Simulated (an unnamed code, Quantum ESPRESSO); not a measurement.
# K2Te (Fm-3m): third-order response, part 2 of 3

Wanted: vibrational spectra of K2Te (Fm-3m) from linear and non-linear response.

Quantum ESPRESSO 8.0 development, patched; DFT LDA, scalar-relativistic, plane waves, PseudoDojo norm-conserving pseudopotentials.

So far. Step 2 (A first look): A gap of 2.0 eV opens on this mesh, so the crystal is taken as an insulator; the start stands at -1.2 GPa. Step 4 (Self-consistent run for the response): The cell stands at 0.001 GPa, close enough for phonons. The relaxed cell has a = 7.923 Å (conventional setting).

The database entry behind the starting cell differs from later determinations by our own check (0.1 to 0.3 % short, probably kX units), so it need not match the best structure at ambient conditions.

**5. Zone-centre response**

At q = 0 one unit cell holds all displacements; symmetry groups them into irreducible representations that are solved one by one. The response to a field gives ε∞ and the Born charges, which polar modes need. Third-order response adds the Raman tensors.

Input file ph.in:

```
phonons
&inputph
   prefix = 'x'
   outdir = './tmp'
   fildyn = 'g.dyn'
   tr2_ph = 1.0d-18
   epsil = .true.
   lraman = .true.
   elop = .true.
/
0.000000000000 0.000000000000 0.000000000000
```

Launch:

```bash
$ OMP_NUM_THREADS=1 mpirun -n 4 ph.x -nk 4 -in ph.in > ph.out
```

Output:

```text
[banners, grids, parts of the stress and lines that vanish by symmetry left out]
[banner, memory and clock lines left out]
Program PHONON v.8.0dev

[...]
(   1q-points):
[...]
Exchange-correlation= PW
                           (   1   4   0   0   0   0   0)
[...]
kinetic-energy cut-off    =      82.0000  Ry
     charge density cut-off    =     328.0000  Ry
     convergence threshold     =      1.0E-18
[...]
Exchange-correlation= PW
                           (   1   4   0   0   0   0   0)
[...]
q = (   0.0000000   0.0000000   0.0000000 )
     49 Sym.Ops. (with q -> -q+G )
     G cutoff = 1862.4148  (  84283 G-vectors)     FFT grid: ( 64, 64, 64)
     number of k points=    16
[...]
Mode symmetry, O_h (m-3m)  point group:
[...]
Dielectric constant
[...]
End of electric fields calculation
          Dielectric constant in cartesian axis
          (       3.614794817      -0.000000000      -0.000000000 )
          (      -0.000000000       3.614794817       0.000000000 )
          (      -0.000000000       0.000000000       3.614794817 )
          Effective charges (d Force / dE) in cartesian axis without acoustic sum rule applied (asr)
           atom    1  K     Mean Z*:        0.92880
      Ex  (        0.92880        0.00000        0.00000 )
      Ey  (        0.00000        0.92880        0.00000 )
      Ez  (        0.00000       -0.00000        0.92880 )
           atom    2  K     Mean Z*:        0.92880
      Ex  (        0.92880        0.00000        0.00000 )
      Ey  (        0.00000        0.92880       -0.00000 )
      Ez  (        0.00000       -0.00000        0.92880 )
           atom    3  Te    Mean Z*:       -1.85878
      Ex  (       -1.85878        0.00000        0.00000 )
      Ey  (        0.00000       -1.85878        0.00000 )
      Ez  (        0.00000       -0.00000       -1.85878 )
          Effective charges Sum: Mean:       -0.00119
[...]
Effective charges (d Force / dE) in cartesian axis with asr applied:
           atom    1  K     Mean Z*:        0.92919
[...]
atom    2  K     Mean Z*:        0.92919
[...]
atom    3  Te    Mean Z*:       -1.85838
[...]
Dielectric constant from finite-differences
          (       3.614901606      -0.000000000       0.000000000 )
          (       0.000000000       3.614901606      -0.000000000 )
          (       0.000000000      -0.000000000       3.614901606 )
[...]
(      -0.000000000       0.000000000      -0.000000000 )
          (      -0.000000000       0.000000000      -0.000000000 )
          (       0.000000000       0.000000000      -0.000000000 )
          (       0.000000000       0.000000000      -0.000000000 )
          (       0.000000000       0.000000000       0.000000000 )
          (      -0.000000000       0.000000000      -0.000000000 )
          (       0.000000000       0.000000000      -0.000000000 )
          (       0.000000000      -0.000000000       0.000000000 )
[...]
(       0.000000000      -0.000000000       0.000000000 )
          (       0.000000000       0.000000000      -0.000000000 )
          (       0.000000000       0.000000000       0.000000000 )
          (       0.000000000       0.000000000       0.000000000 )
          (      -0.000000000      -0.000000000      -0.000000000 )
[...]
Representation #   1 modes #   1   2   3
[...]
End of self-consistent calculation
     Convergence has been achieved
     Representation #   2 modes #   4   5   6
[...]
End of self-consistent calculation
     Convergence has been achieved
     Representation #   3 modes #   7   8   9
[...]
End of self-consistent calculation
     Convergence has been achieved
[...]
Dielectric constant in cartesian axis
          (       3.614794817      -0.000000000      -0.000000000 )
          (      -0.000000000       3.614794817       0.000000000 )
          (      -0.000000000       0.000000000       3.614794817 )
          Effective charges (d Force / dE) in cartesian axis without acoustic sum rule applied (asr)
           atom    1  K     Mean Z*:        0.92880
      Ex  (        0.92880        0.00000        0.00000 )
      Ey  (        0.00000        0.92880        0.00000 )
      Ez  (        0.00000       -0.00000        0.92880 )
           atom    2  K     Mean Z*:        0.92880
      Ex  (        0.92880        0.00000        0.00000 )
      Ey  (        0.00000        0.92880       -0.00000 )
      Ez  (        0.00000       -0.00000        0.92880 )
           atom    3  Te    Mean Z*:       -1.85878
      Ex  (       -1.85878        0.00000        0.00000 )
      Ey  (        0.00000       -1.85878        0.00000 )
      Ez  (        0.00000       -0.00000       -1.85878 )
          Effective charges Sum: Mean:       -0.00119
[...]
Effective charges (d Force / dE) in cartesian axis with asr applied:
           atom    1  K     Mean Z*:        0.92919
[...]
atom    2  K     Mean Z*:        0.92919
[...]
atom    3  Te    Mean Z*:       -1.85838
[...]
q = (    0.000000000   0.000000000   0.000000000 )
[...]
freq (    1) =       0.082655 [THz] =       2.757072 [cm-1]
     freq (    2) =       0.082655 [THz] =       2.757072 [cm-1]
     freq (    3) =       0.082655 [THz] =       2.757072 [cm-1]
     freq (    4) =       3.441537 [THz] =     114.797307 [cm-1]
     freq (    5) =       3.441537 [THz] =     114.797307 [cm-1]
     freq (    6) =       3.441537 [THz] =     114.797307 [cm-1]
     freq (    7) =       3.525646 [THz] =     117.602906 [cm-1]
     freq (    8) =       3.525646 [THz] =     117.602906 [cm-1]
     freq (    9) =       3.525646 [THz] =     117.602906 [cm-1]
[...]
Mode symmetry, O_h (m-3m)  point group:
     freq (   1-   3) =          2.8  [cm-1]   --> T_1u G_15  G_4- I
     freq (   4-   6) =        114.8  [cm-1]   --> T_1u G_15  G_4- I
     freq (   7-   9) =        117.6  [cm-1]   --> T_2g G_25' G_5+ R
```

Hardware: 4 MPI ranks of Arm Neoverse V1, shared host.

Numbers from this step:

```yaml
miss_of_the_charge_sum_rule: 0.001180 e
largest_acoustic_frequency_at_the_zone_centre_before_the_sum_rule: 2.76 cm⁻¹
highest_optical_zone_centre_mode_no_lo_to_term: 117.6 cm⁻¹
lowest_optical_zone_centre_mode: 114.8 cm⁻¹
mean_high_frequency_dielectric_constant: 3.615
largest_born_charge_in_size_third_of_the_trace: 1.859 e
```

Born charge (rows field, columns displacement), before the sum rule (e), principal values of the symmetric part by kind of site:

```csv
atom,atoms with these values,low,middle,high,mean
K1,2,0.93,0.93,0.93,0.93
Te3,1,-1.86,-1.86,-1.86,-1.86
```

In full for K1:

```
0.93 0.00 0.00
0.00 0.93 0.00
0.00 0.00 0.93
```

High-frequency dielectric tensor:

```
3.61 0.00 0.00
0.00 3.61 0.00
0.00 0.00 3.61
```

The acoustic modes at Γ come out as far as 2.8 cm⁻¹ from zero, where they should vanish, a small numerical error; the Born charges miss their sum rule by 0.0012 e, which is good.

**6. Zone-centre analysis**

A rigid shift of the crystal must cost nothing, but grids and finite bases break this; the acoustic sum rule is imposed before the matrix is diagonalised again. With Born charges the intensities follow, and the static dielectric tensor.

Input file dynmat.in:

```
&input
   fildyn = 'g.dyn'
   asr = 'simple'
   fileig = 'dynmat.eig'
   lperm = .true.
/
```

Launch:

```bash
$ dynmat.x -in dynmat.in > dynmat.out
```

Output:

```text
[banner, memory and clock lines left out]
Program DYNMAT v.8.0dev

     Reading Dynamical Matrix from file g.dyn
     ...Force constants read
     ...epsilon and Z* read
     ...Raman cross sections read
     A direction for q was not specified:TO-LO splitting will be absent

     Polarizability (A^3 units)
     multiply by 0.534303 for Clausius-Mossotti correction (not under assume_isolated = 'mt')
        25.871083   -0.000000   -0.000000
        -0.000000   25.871083    0.000000
        -0.000000    0.000000   25.871083

     IR activities are in (D/A)^2/amu units
     Raman activities are in A^4/amu units
     multiply Raman by 0.081498 for Clausius-Mossotti correction (not under assume_isolated = 'mt')

# mode   [cm-1]    [THz]      IR          Raman   depol.fact
    1     -0.00   -0.0000    0.0000         0.0000    0.2126
    2     -0.00   -0.0000    0.0000         0.0000    0.6720
    3      0.00    0.0000    0.0000         0.0000    0.1032
    4    114.78    3.4409    1.6434         0.0000    0.1679
    5    114.78    3.4409    1.6434         0.0000    0.6787
    6    114.78    3.4409    1.6434         0.0000    0.7209
    7    117.60    3.5257    0.0000         0.0056    0.7500
    8    117.60    3.5257    0.0000         0.0056    0.7500
    9    117.60    3.5257    0.0000         0.0056    0.7500

Electronic dielectric permittivity tensor (relative, adimensional)
         3.614795   -0.000000   -0.000000
        -0.000000    3.614795    0.000000
        -0.000000    0.000000    3.614795

 ... with zone-center polar mode contributions
         5.754690   -0.000000   -0.000000
        -0.000000    5.754690    0.000000
        -0.000000    0.000000    5.754690

)
 **************************************************************************
```

Hardware: 1 thread.

Numbers from this step:

* mean static dielectric constant: 5.755

Unit eigenvectors of the mass-weighted matrix after the sum rule; no LO-TO term. Modes at Γ, with each element's share of the kinetic energy:

```csv
mode,frequency (cm⁻¹),K %,Te %
1,0.0,38,62
2,0.0,38,62
3,0.0,38,62
4,114.8,62,38
5,114.8,62,38
6,114.8,62,38
7,117.6,100,0
8,117.6,100,0
9,117.6,100,0
```

Displacements in mode 6 (114.8 cm⁻¹), the largest set to 1:
```
K1   0.00  0.00 -1.00
K2   0.00  0.00 -1.00
Te3  0.00  0.00  0.61
```

Displacements in mode 8 (117.6 cm⁻¹), the largest set to 1:
```
K1   0.60  0.20  1.00
K2  -0.60 -0.20 -1.00
Te3  0.00  0.00  0.00
```

Degenerate modes summed, no LO-TO term. Infrared lines, with heights relative to the strongest:

```csv
position (cm⁻¹),lines merged,"IR intensity, relative"
115,3,100
118,3,0.0
```

Degenerate modes summed. Lines of the Raman spectrum (strongest = 100):

```csv
position (cm⁻¹),lines merged,"Raman activity, relative"
115,3,0.0
118,3,100
```

Static dielectric tensor (ions relaxed, fixed cell):

```
5.75 0.00 0.00
0.00 5.75 0.00
0.00 0.00 5.75
```

The rule moves no optical mode by more than 0.1 cm⁻¹.

**7. Sum rules set otherwise: a sum rule for molecules or wires on a crystal**

This rule also removes rotations, which suits wires and not a crystal; it is tried to see the harm.

Input file dynmat.in:

```
&input
   fildyn = 'g.dyn'
   asr = 'one-dim'
   fileig = 'dynmat.eig'
   lperm = .true.
/
```

Launch:

```bash
$ dynmat.x -in dynmat.in > dynmat.out
```

Output:

```text
[banner, memory and clock lines left out]
Program DYNMAT v.8.0dev

     Reading Dynamical Matrix from file g.dyn
     ...Force constants read
     ...epsilon and Z* read
     ...Raman cross sections read
asr rotation axis in 1D system=    3
     For the rotational sum rules    2 atoms are taken in another cell, next to their neighbours
     Acoustic Sum Rule: || Z*(ASR) - Z*(orig)|| =    1.190375E-03
     Acoustic Sum Rule: ||dyn(ASR) - dyn(orig)||=    4.092782E-02
     Message from routine dynmat:
     WARNING: the charges keep any dipole. Ignore the strengths of the modes set to zero; with q typed a rigid rotation may get a frequency
     A direction for q was not specified:TO-LO splitting will be absent

     Polarizability (A^3 units)
     multiply by 0.534303 for Clausius-Mossotti correction (not under assume_isolated = 'mt')
        25.871083   -0.000000   -0.000000
        -0.000000   25.871083    0.000000
        -0.000000    0.000000   25.871083

     IR activities are in (D/A)^2/amu units
     Raman activities are in A^4/amu units
     multiply Raman by 0.081498 for Clausius-Mossotti correction (not under assume_isolated = 'mt')

# mode   [cm-1]    [THz]      IR          Raman   depol.fact
    1     -0.00   -0.0000    0.0000         0.0040    0.7500
    2     -0.00   -0.0000    0.0000         0.0000    0.7500
    3     -0.00   -0.0000    0.0000         0.0014    0.7500
    4      0.00    0.0000    0.0000         0.0002    0.7500
    5    114.84    3.4428    1.6434         0.0000    0.4947
    6    114.84    3.4428    1.6434         0.0000    0.7211
    7    114.84    3.4428    1.6434         0.0000    0.6017
    8    117.60    3.5256    0.0000         0.0056    0.7500
    9    117.60    3.5256    0.0000         0.0056    0.7500

Electronic dielectric permittivity tensor (relative, adimensional)
         3.614795   -0.000000   -0.000000
        -0.000000    3.614795    0.000000
        -0.000000    0.000000    3.614795

 ... with zone-center polar mode contributions
         5.752339   -0.000000    0.000000
        -0.000000    5.752339   -0.000000
         0.000000   -0.000000    5.752339
```

The run ended normally, but on settings that are not sound.

The fault: a sum rule for molecules or wires on a crystal; 1 optical mode is projected out to zero frequency, as if it were a rotation.

For a crystal the rule has to be 'simple' or 'crystal'.

Zone-centre frequencies as printed; negative means imaginary. Modes:

```csv
mode,frequency (cm⁻¹)
1,0
2,0
3,0
4,0
5,114.8
6,114.8
7,114.8
8,117.6
9,117.6
```

**8. Modes along a direction of q (1 0 0)**

A longitudinal polar mode sets up a macroscopic field that stiffens it; the term hangs on the direction from which q goes to zero.

Input file dynmat.in:

```
&input
   fildyn = 'g.dyn'
   asr = 'simple'
   fileig = 'dynmat.eig'
   q(1) = 1.0
   q(2) = 0.0
   q(3) = 0.0
/
```

Launch:

```bash
$ dynmat.x -in dynmat.in > dynmat.out
```

Output:

```text
[banner, memory and clock lines left out]
Program DYNMAT v.8.0dev

     Reading Dynamical Matrix from file g.dyn
     ...Force constants read
     ...epsilon and Z* read
     ...Raman cross sections read

     Polarizability (A^3 units)
     multiply by 0.534303 for Clausius-Mossotti correction (not under assume_isolated = 'mt')
        25.871083   -0.000000   -0.000000
        -0.000000   25.871083    0.000000
        -0.000000    0.000000   25.871083

     IR activities are in (D/A)^2/amu units
     Raman activities are in A^4/amu units
     multiply Raman by 0.081498 for Clausius-Mossotti correction (not under assume_isolated = 'mt')

# mode   [cm-1]    [THz]      IR          Raman   depol.fact
    1     -0.00   -0.0000    0.0000         0.0000    0.2333
    2     -0.00   -0.0000    0.0000         0.0000    0.3106
    3     -0.00   -0.0000    0.0000         0.0000    0.1289
    4    114.78    3.4409    1.6434         0.0000    0.1644
    5    114.78    3.4409    1.6434         0.0000    0.7210
    6    117.60    3.5257    0.0000         0.0056    0.7500
    7    117.60    3.5257    0.0000         0.0056    0.7500
    8    117.60    3.5257    0.0000         0.0056    0.7500
    9    144.82    4.3416    1.6434         0.0000    0.1961

[end of the log left out, with the tail of the file of modes that dynmat.x writes under the same name]
```

Read from the output:

```yaml
highest_mode_moved_by_the_lo_to_term: 144.8 cm⁻¹
```

Zone-centre frequencies as printed; negative means imaginary. Modes:

```csv
mode,frequency (cm⁻¹)
1,0
2,0
3,0
4,114.8
5,114.8
6,117.6
7,117.6
8,117.6
9,144.8
```

The field moves one mode, from 115 to 145 cm⁻¹; the others stay.

[end of part 2 of 3]

[Host names and launcher messages were left out of these logs when they were recorded.]

[Logs are printed without paths, hosts, clocks, repeated set-up lines and the standing remarks that a program may print on its own settings, such as how far it seeks lower states.]

[Hosts, paths, dates, database ids (printed as entryN), source tags and the programs' standing remarks are cut or masked in the printed files.]
